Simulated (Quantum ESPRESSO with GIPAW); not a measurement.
## Solid-state NMR of GaPO4 by GIPAW

Aim: the magnetic shielding of every site in GaPO4.

What was measured: 31P isotropic shift -10.4 ppm, in “A gel aging effect in the synthesis of open-framework gallium phosphates: structure solution and solid-state NMR of a large-pore, open-framework material” (2017; PMC5789431), quoting earlier work. Shifts are on the scales named with the reference lines below.

Method: DFT, PBEsol, plane-wave PAW (pslibrary 1.0.0 recipes), scalar-relativistic, GIPAW; a patched development version of the program, in Quantum ESPRESSO with GIPAW 8.0dev (patched build).

This is a report of a sequence of runs, with most program output left out.

**1. Starting point**

Symmetry: P3_121, No. 152, trigonal system. The conventional cell has a = 4.899 Å, b = 4.899 Å, c = 11.034 Å, α = 90.00°, β = 90.00°, γ = 120.00°. Nearest to Ga lie 4 O at 1.82 to 1.83 Å. P has 4 O at 1.54 to 1.55 Å nearest. Nearest to O lie 1 P at 1.54 Å and 1 Ga at 1.83 Å. O has 1 P at 1.55 Å and 1 Ga at 1.82 Å nearest. Farther neighbours and most contacts between anions are not listed.

The cell is an entry of the Crystallography Open Database.

This structure had its atoms relaxed beforehand (DFT, PBEsol, plane-wave PAW (pslibrary 1.0.0 recipes), Quantum ESPRESSO with GIPAW), starting from the database entry, since shieldings follow bond lengths closely.

**2. Self-consistent run**

First the ground state. The response equations take the occupied wavefunctions as exact, so conv_thr is set much tighter than for an energy. No empty states are asked for: the response is solved without them. The mesh has a spacing of 0.50 Å⁻¹ at most. The PAW files were made with ld1.x from the pslibrary 1.0.0 recipes, with GIPAW reconstruction switched on.

The input, scf.in:

```
&control
  calculation = 'scf'
  prefix = 'x'
  outdir = './tmp/'
  pseudo_dir = './'
/
&system
  ibrav = 0
  nat = 18
  ntyp = 3
  ecutwfc = 70
  ecutrho = 420
  nbnd = 63
/
&electrons
  conv_thr = 1.0d-10
  mixing_beta = 0.7
  electron_maxstep = 100
/
ATOMIC_SPECIES
  Ga 69.723 Ga.pbesol-dn-kjpaw_psl.1.0.0-gipaw.UPF
  P 30.974 P.pbesol-n-kjpaw_psl.1.0.0-gipaw.UPF
  O 15.999 O.pbesol-n-kjpaw_psl.1.0.0-gipaw.UPF
CELL_PARAMETERS angstrom
  4.89900000 0.00000000 0.00000000
  -2.44950000 4.24265845 0.00000000
  0.00000000 0.00000000 11.03400000
ATOMIC_POSITIONS crystal
  Ga 0.54635410 0.54635410 -0.00000000
  Ga -0.00000000 0.45364590 0.66666667
  Ga 0.45364590 0.00000000 0.33333333
  P 0.54553230 0.54553230 0.50000000
  P -0.00000000 0.45446770 0.16666667
  P 0.45446770 -0.00000000 0.83333333
  O 0.59328287 0.87107487 0.46362804
  O 0.12892513 0.72220800 0.79696138
  O 0.27779200 0.40671713 0.13029471
  O 0.87107487 0.59328287 0.53637196
  O 0.72220800 0.12892513 0.20303862
  O 0.40671713 0.27779200 0.86970529
  O 0.59548982 0.91787846 0.94327396
  O 0.08212154 0.67761136 0.27660730
  O 0.32238864 0.40451018 0.60994063
  O 0.91787846 0.59548982 0.05672604
  O 0.67761136 0.08212154 0.72339270
  O 0.40451018 0.32238864 0.39005937
K_POINTS automatic
  3 3 2 0 0 0
```

Run with:

```sh
> mpirun -np 8 pw.x -nk 4 -in scf.in > scf.out
```

Elapsed: 4.7 min, on 8 MPI ranks of Arm Neoverse V2, shared host; peak memory 2.1 GiB; 38 min of CPU time.

It converged in 57 cycles to an estimated accuracy of 6e-11 Ry, on 6 irreducible k-points.

**3. Magnetic response**

The job finds the current that a weak uniform field induces (applied as a long wave, q_gipaw) and the field that this current makes at each nucleus. On atoms with p or d valence electrons much of the paramagnetic part arises close to the nucleus, where the PAW partial waves rebuild the true states. pawproj makes the reconstruction use the PAW data sets' own projectors.

The input, nmr.in:

```
&inputgipaw
  job = 'nmr'
  prefix = 'x'
  tmp_dir = './tmp/'
  restart_mode = 'from_scratch'
  verbosity = 'low'
  q_gipaw = 0.01
  spline_ps = .true.
  conv_threshold = 1.0d-11
  use_nmr_macroscopic_shape = .false.
  pawproj(1) = .true.
  pawproj(2) = .true.
  pawproj(3) = .true.
/
```

Run with:

```sh
> mpirun -np 8 gipaw.x -in nmr.in > nmr.out
```

It took 18 min on 8 MPI ranks; peak memory 1.4 GiB.

The f-sum rule is met to 0.023 of 101.3 (0.02 %). Converged shieldings require that this miss be small, but a small miss does not prove them. gipaw.x warns that with these symmetry operations the susceptibility and the shape term are unreliable; the other terms are not touched. This build smooths some augmentation functions of the files as it reads them, which, it says, moves results; by how much was not measured here.

From the symmetric part of each tensor, with principal values σ11 ≤ σ22 ≤ σ33: σ_iso is their mean, the span is σ33 − σ11 and the skew 3(σ_iso − σ22)/span. (gipaw.x prints an anisotropy in another convention.)

```
site  atom no.  atoms in cell  σ_iso (ppm)  span (ppm)  skew
  Ga         1              3         1576          31  0.05
   P         4              3        282.4        18.9  0.31
O(1)         7              6        171.0        84.8  0.80
O(2)        13              6        171.1        72.0  0.81
```

The macroscopic shape term is switched off. For a spherical sample the valence susceptibility of this run would add about 4 ppm to every site, a rough estimate, since the susceptibility converges slowly and lacks part of the PAW terms, above all in hexagonal and trigonal cells. Differences within the crystal don't depend on it, but shieldings of different compounds can't be compared to better than a few ppm without it.

In this run the largest span is that of O(1) (site symmetry 1), with principal values 140.0, 148.3 and 224.7 ppm.

17O and 71Ga also have a quadrupolar coupling here. It is not given: on PAW files the efg job of this gipaw.x leaves out the augmentation charge of neighbouring atoms and can miss by tens of per cent.

**4. NMR parameters by site**

A shielding is counted from the bare nucleus and a shift from a reference compound, with the opposite sign. A fitted line does better than one reference, as its slope takes up part of the functional's error.

Shifts follow from reference lines fitted to measured solids with this functional and these files. 31P: δ = (270.1 − σ) / 1.143, zero at H3PO4 85%, fitted to 5 measured values, from AlPO4, BPO4, CsH2PO4, Li3PO4 and NH4H2PO4, with a scatter of 0.84 ppm r.m.s., on σ without the shape term. Kinds of site that fitted badly were split off after the misses were seen, so the scatter is that of the points kept.

Covalently bonded atoms count as neighbours within 1.18 times the sum of their radii. Otherwise a cation's neighbours lie within 1.2 times its shortest bond (1.3 for large cations, each anion's radius taken off where they differ), and an anion's are the cations that count it.

```
site  atom no.  atoms in cell           surroundings     bonds (Å)  δ_iso (ppm)
  Ga         1              3                   GaO4  1.82 to 1.83            -
   P         4              3           PO4, Q4(4Ga)         1.545        -10.8
O(1)         7              6  bridging Ga-O-P, 132°  1.54 to 1.83            -
O(2)        13              6  bridging Ga-O-P, 133°  1.55 to 1.82            -
```

The 2 O sites spread over 0.1 ppm in shielding, from O(1) (least shielded) to O(2).

Simulated spectrum, 31P MAS at 60 kHz, 16.4 T (282.9 MHz), lines broadened by 1.2 ppm; rigid lattice, with dipolar and J couplings left out: a single narrow line at -10.8 ppm.

**5. Calculated and measured**

```
                 quantity  site  measured  calculated  difference
31P isotropic shift (ppm)     P     -10.4       -10.8        -0.4
```

**6. What came out**

```
31P shift                         : -10.8 ppm
17O shielding without shape term  : 171.0, 171.1 ppm
71Ga shielding without shape term : 1576 ppm
```

In words: 31P has one site (PO4, Q4(4Ga)), with isotropic shift -10.8 ppm. Verdict on the shifts: 31P good, missed by 0.38 ppm at most, within the scatter of its line. No sound run at another cutoff or mesh is at hand, so convergence rests on the f-sum rule and on experience with these files. This build of gipaw.x prints that it is not audited and that its numbers are no references by themselves. It also reports spline_ps as false although the input sets it; why was not traced. pw.x warned of eigenvalues not converged in some cycles of 1 ground-state run, which then met the threshold.

[Logs are printed without paths, hosts, clocks, repeated set-up lines and the standing remarks that a program may print on its own settings, such as how far it seeks lower states.]

[Hosts, paths, dates, database ids (printed as entryN), source tags and the programs' standing remarks are cut or masked in the printed files.]

[Where no reference line passes its bar on scatter, no shift is given, so a measured shift of this compound may stand uncompared.]
